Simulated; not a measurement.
```json
{"subject": "SrVO3 (Pm-3m): electron–phonon coupling and resistivity", "lattice_ang": [[3.8608, -0.0, -0.0], [-0.0, 3.8608, -0.0], [0.0, -0.0, 3.8608]], "atoms": [["Sr", 0.5, 0.5, 0.5], ["V", 1.0, 0.0, 1.0], ["O", 0.5, 1.0, 1.0], ["O", 1.0, 0.5, 1.0], ["O", 0.0, 0.0, 0.5]], "method": "DFT PBE, scalar-relativistic, plane waves, PAW; PAW set soft_1", "program": "unnamed code", "settings_of_one_run": "cutoff 420 eV, 6×6×6 k-mesh, Gaussian occupations, smearing width 0.15 eV, collinear spin, 16×16×16 scattering mesh, 2×2×2 q-mesh, PAW set soft 1, starting moments 0 0.42 0 0 0 μB", "cost": "5 runs, 4 min in all on 8 threads of Arm Neoverse V2, shared host (the runs of this entry)", "notes": "The run is spin-polarised, with a total moment of 0.46 μB a cell (absolute 0.50). The resistivity is not converged: the component that moves most changes by 12 % between the two finest meshes at 300 K. At 800 K the mean free path from ρℓ/ρ falls to about 0.93 nm in the direction where it is shortest, a few atomic spacings, where real metals begin to saturate below the Boltzmann values. In the run quoted no mode is imaginary at the wavevectors of the 2×2×2 mesh; wavevectors off that mesh are interpolated. Only scattering by harmonic phonons counts; impurities, grain boundaries, magnons and spin disorder and thermal expansion are left out. The magnetic order is the one started from and need not be the ground state.", "results": {"run": "PBE, q 2×2×2, k 6×6×6, scattering 16×16×16 (scattering mesh 16×16×16)", "coupling_constant_lambda": "spin up: 0.790; spin down: 0.725", "log_mean_phonon_energy_omega_log": "spin up: 34.7 meV; spin down: 25.3 meV", "states_at_the_fermi_level": "spin up: 1.05 states/eV/spin/cell; spin down: 0.668 states/eV/spin/cell", "resistivity_at_300_k": "43.8 μΩ cm", "drude_plasma_energy": "spin up: 3.1 eV; spin down: 2.52 eV", "resistivity_times_mean_free_path": "13.9 × 10⁻¹⁶ Ω m²", "hall_coefficient_at_300_k": "-31 × 10⁻¹¹ m³/C", "change_between_its_two_finest_scattering_meshes": "λ 8 %, resistivity at 300 K 12 %", "time_of_that_run": "1.8 min"}}
```

[Logs are printed without paths, hosts, clocks, repeated set-up lines and the standing remarks that a program may print on its own settings, such as how far it seeks lower states.]

[Hosts, paths, dates, database ids (printed as entryN), source tags and the programs' standing remarks are cut or masked in the printed files.]
